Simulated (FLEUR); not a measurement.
**HoN: which magnetic order is lowest**

A self-consistent run ends on one state, which hangs on the start. Several orders of HoN are started in FLEUR and their energies compared.

Calculated with FLEUR MaX-R8.1; PBE with U = 6.7 eV, J = 0.7 eV on Ho f; all-electron FLAPW, Dirac cores, scalar-relativistic bands.

Report form: the programs' logs are mostly left out.

### 1. Set-up

It takes space group Fm-3m (No. 225, cubic). The conventional cell has a = 4.870 Å, b = 4.870 Å, c = 4.870 Å, α = 90.00°, β = 90.00°, γ = 90.00°. Nearest to Ho lie 6 N at 2.44 Å. N has 6 Ho at 2.44 Å nearest. Farther neighbours and most contacts between anions are not listed.

As a file:

```
Ho N
1.0
     0.00000    2.43500    2.43500
     2.43500    0.00000    2.43500
     2.43500    2.43500    0.00000
Ho N
1 1
Direct
  0.00000 0.00000 0.00000
  0.50000 0.50000 0.50000
```

### 2. Start 1: ferro +

The parallel start is the test of whether parallel moments hold. The U counters the self-interaction that shrinks the moments of a localised shell.

The file n_mmp_mat seeds the f occupations with whole cubic orbitals by Hund's first rule, so that the U acts from the first pass. inpgen writes inp.xml from crystal.txt; cutoffs, mixing, functional, smearing and local orbitals are then set in the file. The k list default-1 (kpts.xml, not shown) is a Γ-centred 8×8×8 mesh; where the ranks do not divide the number of points, some are split in two of half the weight.

inp.xml reads:

```
<?xml version="1.0" encoding="UTF-8" standalone="no"?>
<fleurInput fleurInputVersion="0.39">
   <comment>
      HoN
   </comment>
   <calculationSetup>
      <cutoffs Kmax="3.7" Gmax="11.1" GmaxXC="11.1" numbands="0"/>
      <scfLoop itmax="130" minDistance="0.0001" maxIterBroyd="15" imix="Anderson" alpha="0.05" precondParam="0.0" spinf="2.0" sdNocoIR="T"/>
      <coreElectrons ctail="T" frcor="F" kcrel="0" coretail_lmax="0"/>
      <xcFunctional name="pbe" relativisticCorrections="F"/>
      <magnetism jspins="2"/>
      <soc l_soc="F" theta="0.0" phi="0.0" spav="F"/>
      <expertModes spex="0" secvar="F"/>
      <geometryOptimization l_f="F" forcealpha="1.0" forcemix="BFGS" epsdisp="0.00001" epsforce="0.00001"/>
      <ldaU l_linMix="F" mixParam="0.05" spinf="1.0"/>
   </calculationSetup>
   <cell>
      <bzIntegration valenceElectrons="26.0" mode="hist" fermiSmearingEnergy="0.00110248">
         <kPointListSelection listName="default-1"/>
         <xi:include xmlns:xi="http://www.w3.org/2001/XInclude" href="kpts.xml"> </xi:include>
      </bzIntegration>
      <xi:include xmlns:xi="http://www.w3.org/2001/XInclude" href="sym.xml"> </xi:include>
      <bulkLattice scale="1.0">
         <bravaisMatrix>
            <row-1>    0.0000000000000000     4.6014831134009997     4.6014831134009997</row-1>
            <row-2>    4.6014831134009997     0.0000000000000000     4.6014831134009997</row-2>
            <row-3>    4.6014831134009997     4.6014831134009997     0.0000000000000000</row-3>
         </bravaisMatrix>
      </bulkLattice>
   </cell>
   <atomSpecies>
      <species name="Holmium (H4.000" element="Ho" atomicNumber="67">
         <mtSphere radius="2.8" gridPoints="925" logIncrement="0.014"/>
         <atomicCutoffs lmax="10" lnonsphr="8"/>
         <electronConfig flipSpins="F">
            <coreConfig>(1s1/2) (2s1/2) (2p1/2) (2p3/2) (3s1/2) (3p1/2) (3p3/2) (4s1/2) (3d3/2) (3d5/2) (4p1/2) (4p3/2) (4d3/2) (4d5/2)</coreConfig>
            <valenceConfig>(5s1/2) (5p1/2) (5p3/2) (6s1/2) (4f5/2) (4f7/2)</valenceConfig>
            <stateOccupation state="(4f5/2)" spinUp="3.0" spinDown="1.7142857142857"/>
            <stateOccupation state="(4f7/2)" spinUp="4.0" spinDown="2.2857142857143"/>
         </electronConfig>
         <energyParameters s="6" p="6" d="5" f="4"/>
         <ldaU l="3" U="6.7" J="0.7" l_amf="F"/>
         <lo type="SCLO" l="0" n="5" eDeriv="0"/>
         <lo type="SCLO" l="1" n="5" eDeriv="0"/>
      </species>
      <species name="Nitrogen (N)" element="N" atomicNumber="7">
         <mtSphere radius="1.62" gridPoints="537" logIncrement="0.02"/>
         <atomicCutoffs lmax="6" lnonsphr="4"/>
         <electronConfig flipSpins="F">
            <coreConfig>(1s1/2)</coreConfig>
            <valenceConfig>(2s1/2) (2p1/2) (2p3/2)</valenceConfig>
            <stateOccupation state="(2p1/2)" spinUp="0.500000" spinDown="0.500000"/>
            <stateOccupation state="(2p3/2)" spinUp="1.000000" spinDown="1.000000"/>
         </electronConfig>
         <energyParameters s="2" p="2" d="3" f="4"/>
      </species>
   </atomSpecies>
   <atomGroups>
      <atomGroup species="Holmium (H4.000">
         <relPos label="                   1">.0000000000 .0000000000 .0000000000</relPos>
         <force calculate="T" relaxXYZ="TTT"/>
      </atomGroup>
      <atomGroup species="Nitrogen (N)">
         <relPos label="                   2">1.000/2.000 1.000/2.000 1.000/2.000</relPos>
         <force calculate="T" relaxXYZ="TTT"/>
      </atomGroup>
   </atomGroups>
   <output dos="F" band="F" slice="F">
      <bandDOS minEnergy="-.5*Htr" maxEnergy="0.5*Htr" sigma="0.015" storeEVData="T"/>
      <plotting iplot="0" polar="F">
         <plot TwoD="T" vec1="  1.0  0.0  0.0" vec2="  0.0  1.0  0.0" vec3="  0.0  0.0  1.0" zero="  0.0  0.0  0.0" file="plot"/>
      </plotting>
      <moessbauerParams electricFieldGradient="F" isomerShift="F" coreHyperfine="F" valenceHyperfine="F"/>
   </output>
</fleurInput>
```

crystal.txt reads:

```
HoN
&input film=F cartesian=F /
0.00000000000  2.43500000000  2.43500000000
2.43500000000  0.00000000000  2.43500000000
2.43500000000  2.43500000000  0.00000000000
1.8897261246
1.0 1.0 1.0

2
67 0.00000000000  0.00000000000  0.00000000000 : 4.000
7 0.50000000000  0.50000000000  0.50000000000

&kpt div1=8 div2=8 div3=8 gamma=T /
```

Launch:

```sh
$ OMP_NUM_THREADS=1 inpgen -f crystal.txt > inpgen.log  # inp.xml is then edited as shown
$ OMP_NUM_THREADS=1 mpirun -n 4 fleur_MPI > fleur.log
```

Run time: 12 s. Hardware: 4 MPI ranks of Arm Neoverse V1, shared host; peak memory 0.22 GiB; 50 s of CPU time.

Read from the output:

- free energy: -345134.3660 eV
- program's band gap on this mesh (in a metal only a level spacing): 0.01486 eV
- magnetization: 4 μB
- final state: ferromagnetic
- largest moment: 4.008 μB

After 20 cycles the largest moment stands at 4.01 μB.

### 3. Run 2 (antiferro q=(0,1/2,1/2) +-)

Reversing part of the moments tests the sign of the couplings between them.

This order needs a doubled cell of 4 atoms. The mesh is halved along the doubled vector, so that both cells sample the same points. The k list default-1 (kpts.xml, not shown) is a Γ-centred 8×4×8 mesh.

Edit inp.xml of step 2 so:

```diff
@@ -17,3 +17,3 @@
    <cell>
-      <bzIntegration valenceElectrons="26.0" mode="hist" fermiSmearingEnergy="0.00110248">
+      <bzIntegration valenceElectrons="52.0" mode="hist" fermiSmearingEnergy="0.00110248">
          <kPointListSelection listName="default-1"/>
@@ -25,4 +25,4 @@
             <row-1>    0.0000000000000000     4.6014831134009997     4.6014831134009997</row-1>
-            <row-2>    4.6014831134009997     0.0000000000000000     4.6014831134009997</row-2>
-            <row-3>    4.6014831134009997     4.6014831134009997     0.0000000000000000</row-3>
+            <row-2>    9.2029662268019994     0.0000000000000000     9.2029662268019994</row-2>
+            <row-3>    9.2029662268019994     4.6014831134009997     4.6014831134009997</row-3>
          </bravaisMatrix>
@@ -39,2 +39,16 @@
             <stateOccupation state="(4f7/2)" spinUp="4.0" spinDown="2.2857142857143"/>
+         </electronConfig>
+         <energyParameters s="6" p="6" d="5" f="4"/>
+         <ldaU l="3" U="6.7" J="0.7" l_amf="F"/>
+         <lo type="SCLO" l="0" n="5" eDeriv="0"/>
+         <lo type="SCLO" l="1" n="5" eDeriv="0"/>
+      </species>
+      <species name="Holmium (H-4.000" element="Ho" atomicNumber="67">
+         <mtSphere radius="2.8" gridPoints="925" logIncrement="0.014"/>
+         <atomicCutoffs lmax="10" lnonsphr="8"/>
+         <electronConfig flipSpins="F">
+            <coreConfig>(1s1/2) (2s1/2) (2p1/2) (2p3/2) (3s1/2) (3p1/2) (3p3/2) (4s1/2) (3d3/2) (3d5/2) (4p1/2) (4p3/2) (4d3/2) (4d5/2)</coreConfig>
+            <valenceConfig>(5s1/2) (5p1/2) (5p3/2) (6s1/2) (4f5/2) (4f7/2)</valenceConfig>
+            <stateOccupation state="(4f5/2)" spinUp="1.7142857142857" spinDown="3.0"/>
+            <stateOccupation state="(4f7/2)" spinUp="2.2857142857143" spinDown="4.0"/>
          </electronConfig>
@@ -62,4 +76,12 @@
       </atomGroup>
+      <atomGroup species="Holmium (H-4.000">
+         <relPos label="                   2">.0000000000 1.000/2.000 .0000000000</relPos>
+         <force calculate="T" relaxXYZ="TTT"/>
+      </atomGroup>
       <atomGroup species="Nitrogen (N)">
-         <relPos label="                   2">1.000/2.000 1.000/2.000 1.000/2.000</relPos>
+         <relPos label="                   3">1.000/2.000 .0000000000 1.000/2.000</relPos>
+         <force calculate="T" relaxXYZ="TTT"/>
+      </atomGroup>
+      <atomGroup species="Nitrogen (N)">
+         <relPos label="                   4">1.000/2.000 1.000/2.000 1.000/2.000</relPos>
          <force calculate="T" relaxXYZ="TTT"/>
```

crystal.txt reads:

```
HoN
&input film=F cartesian=F /
0.00000000000  2.43500000000  2.43500000000
4.87000000000  0.00000000000  4.87000000000
4.87000000000  2.43500000000  2.43500000000
1.8897261246
1.0 1.0 1.0

4
67 0.00000000000  0.00000000000  0.00000000000 : 4.000
67 0.00000000000  0.50000000000  0.00000000000 : -4.000
7 0.50000000000  0.00000000000  0.50000000000
7 0.50000000000  0.50000000000  0.50000000000

&kpt div1=8 div2=4 div3=8 gamma=T /
```

Run time: 80 s. Hardware: 4 MPI ranks; peak memory 0.44 GiB.

Spin moment in the muffin-tin sphere by atom:

| atom | spin moment in the muffin-tin sphere (μB) |
| --- | --- |
| Ho1 | 4.00 |
| Ho2 | -4.00 |
| N3 | 0.01 |
| N4 | -0.01 |

Read from the output:

| Item | Value |
| --- | --- |
| free energy | -690268.7304 eV |
| program's band gap on this mesh (in a metal only a level spacing) | 0.2633 eV |
| magnetization | 0 μB |
| final state | antiferromagnetic |

It lies 0.857 meV a seeded atom over the first start, and its largest moment is 4.00 μB against 4.01 μB.

### 4. Run 3 (antiferro q=(0,0,1/2) +-)

An opposed order shows whether neighbours prefer unlike signs.

The cell is doubled to 4 atoms to hold this order. The mesh is halved along the doubled vector, so that both cells sample the same points. The k list default-1 (kpts.xml, not shown) is a Γ-centred 8×8×4 mesh.

Edit inp.xml of step 3 so:

```diff
@@ -25,4 +25,4 @@
             <row-1>    0.0000000000000000     4.6014831134009997     4.6014831134009997</row-1>
-            <row-2>    9.2029662268019994     0.0000000000000000     9.2029662268019994</row-2>
-            <row-3>    9.2029662268019994     4.6014831134009997     4.6014831134009997</row-3>
+            <row-2>    4.6014831134009997     0.0000000000000000     4.6014831134009997</row-2>
+            <row-3>    9.2029662268019994     9.2029662268019994     0.0000000000000000</row-3>
          </bravaisMatrix>
@@ -77,3 +77,3 @@
       <atomGroup species="Holmium (H-4.000">
-         <relPos label="                   2">.0000000000 1.000/2.000 .0000000000</relPos>
+         <relPos label="                   2">.0000000000 .0000000000 1.000/2.000</relPos>
          <force calculate="T" relaxXYZ="TTT"/>
@@ -81,7 +81,4 @@
       <atomGroup species="Nitrogen (N)">
-         <relPos label="                   3">1.000/2.000 .0000000000 1.000/2.000</relPos>
-         <force calculate="T" relaxXYZ="TTT"/>
-      </atomGroup>
-      <atomGroup species="Nitrogen (N)">
-         <relPos label="                   4">1.000/2.000 1.000/2.000 1.000/2.000</relPos>
+         <relPos label="                   3">1.000/2.000 1.000/2.000 1.000/4.000</relPos>
+         <relPos label="                   4">1.000/2.000 1.000/2.000 -1.000/4.000</relPos>
          <force calculate="T" relaxXYZ="TTT"/>
```

crystal.txt reads:

```
HoN
&input film=F cartesian=F /
0.00000000000  2.43500000000  2.43500000000
2.43500000000  0.00000000000  2.43500000000
4.87000000000  4.87000000000  0.00000000000
1.8897261246
1.0 1.0 1.0

4
67 0.00000000000  0.00000000000  0.00000000000 : 4.000
67 0.00000000000  0.00000000000  0.50000000000 : -4.000
7 0.50000000000  0.50000000000  0.25000000000
7 0.50000000000  0.50000000000  0.75000000000

&kpt div1=8 div2=8 div3=4 gamma=T /
```

The job ended after 78 s (4 MPI ranks; peak memory 0.4 GiB; 5.2 min of CPU time).

Spin moment in the muffin-tin sphere by atom:

| atom | spin moment in the muffin-tin sphere (μB) |
| --- | --- |
| Ho1 | 4.01 |
| Ho2 | -4.01 |
| N3 | 0.00 |
| N4 | 0.00 |

Numbers from this step:

```
free energy                                                       : -690268.7318 eV
program's band gap on this mesh (in a metal only a level spacing) : 0.2752 eV
magnetization                                                     : 0 μB
final state                                                       : antiferromagnetic
```

It lies 0.133 meV a seeded atom over the first start, and its largest moment is 4.01 μB against 4.01 μB.

### 5. Energies of the orders

Free energies are divided by the number of seeded atoms, so that cells of unlike size compare. Wavevectors q in the names are fractions of the primitive cell's reciprocal vectors.

Orders:

| start | final state | typed order kept | energy over the lowest (meV a seeded atom) | largest sphere moment (μB) | net moment (μB a primitive cell) | mesh matched | CPU time (s) |
| --- | --- | --- | --- | --- | --- | --- | --- |
| ferro + | ferromagnetic | yes | 0 | 4.008 | 4 | yes | 49.55 |
| antiferro q=(0,1/2,1/2) +- | antiferromagnetic | yes | 0.8573 | 4.003 | 0 | yes | 320.5 |
| antiferro q=(0,0,1/2) +- | antiferromagnetic | yes | 0.133 | 4.01 | 0 | yes | 310.1 |

### 6. Spin–orbit coupling, moments along [001]

Spin–orbit coupling ties the spins to the lattice and lets orbital moments form.

A new self-consistent run of the start ferro +, with the moments along z. Here n_mmp_mat seeds f states of whole m by Hund's three rules. The k list default-1 (kpts.xml, not shown) is a Γ-centred 8×8×8 mesh.

Edit inp.xml of step 2 so:

```diff
@@ -6,3 +6,3 @@
    <calculationSetup>
-      <cutoffs Kmax="3.7" Gmax="11.1" GmaxXC="11.1" numbands="0"/>
+      <cutoffs Kmax="3.7" Gmax="11.1" GmaxXC="11.1" numbands="66"/>
       <scfLoop itmax="130" minDistance="0.0001" maxIterBroyd="15" imix="Anderson" alpha="0.05" precondParam="0.0" spinf="2.0" sdNocoIR="T"/>
@@ -11,3 +11,3 @@
       <magnetism jspins="2"/>
-      <soc l_soc="F" theta="0.0" phi="0.0" spav="F"/>
+      <soc l_soc="T" theta="0.0" phi="0.0" spav="F"/>
       <expertModes spex="0" secvar="F"/>
```

Edit crystal.txt of step 2 so:

```diff
@@ -12,2 +12,3 @@
 
+&soc 0.0000000 0.0000000 /
 &kpt div1=8 div2=8 div3=8 gamma=T /
```

Run time: 89 s. Hardware: 4 MPI ranks; peak memory 0.31 GiB; 5.9 min of CPU time.

This step gave:

| Property | Result |
| --- | --- |
| free energy | -345134.9008 eV |
| program's band gap on this mesh (in a metal only a level spacing) | 0.05130 eV |
| magnetization | 3.987 μB |
| final state | ferromagnetic |
| largest moment | 3.996 μB |
| orbital moment along the spin | 5.933 μB |

Orbital moment in the sphere, along the spin axis by atom:

| atom | orbital moment in the sphere, along the spin axis (μB) |
| --- | --- |
| Ho1 | 5.93 |
| N2 | 0.00 |

### 7. Results

| Quantity | Value |
| --- | --- |
| lowest state found | ferromagnetic (typed ferro +) |
| largest site spin moment | 4.01 μB |
| next finished state | antiferromagnetic, 0.133 meV a seeded atom higher |
| orbital moment on the atom of largest spin, along its spin (spin–orbit run) | 5.93 μB |
| spin plus orbital moment | Ho 9.93 μB |

**Reading.** The lowest state found is ferromagnetic, reached from the start ferro +, with moments up to 4.01 μB. The two lowest states lie so close that the mesh, the functional or spin–orbit coupling could swap them. The orbital moment is parallel to the spin, as Hund's third rule has it for a shell over half filled. The f shell was seeded by Hund's rules, so the run need not end in the lowest state; crystal-field states that mix several m can carry less. Only 3 starts were tried; other patterns of signs, canted and longer-period orders were not. Open f shells have many stationary orbital fillings, so the state need not be the lowest, and spin-only moments miss the orbital part.

[Logs and program files are shortened in this print: banners, set-up blocks, solver, clock and traceback lines can be left out without a mark of their own.]

[Logs are printed without paths, hosts, clocks, repeated set-up lines and the standing remarks that a program may print on its own settings, such as how far it seeks lower states.]

[Hosts, paths, dates, database ids (printed as entryN), source tags and the programs' standing remarks are cut or masked in the printed files.]

[Where a cell is said to come from a database of computed structures, the database is the Materials Project.]
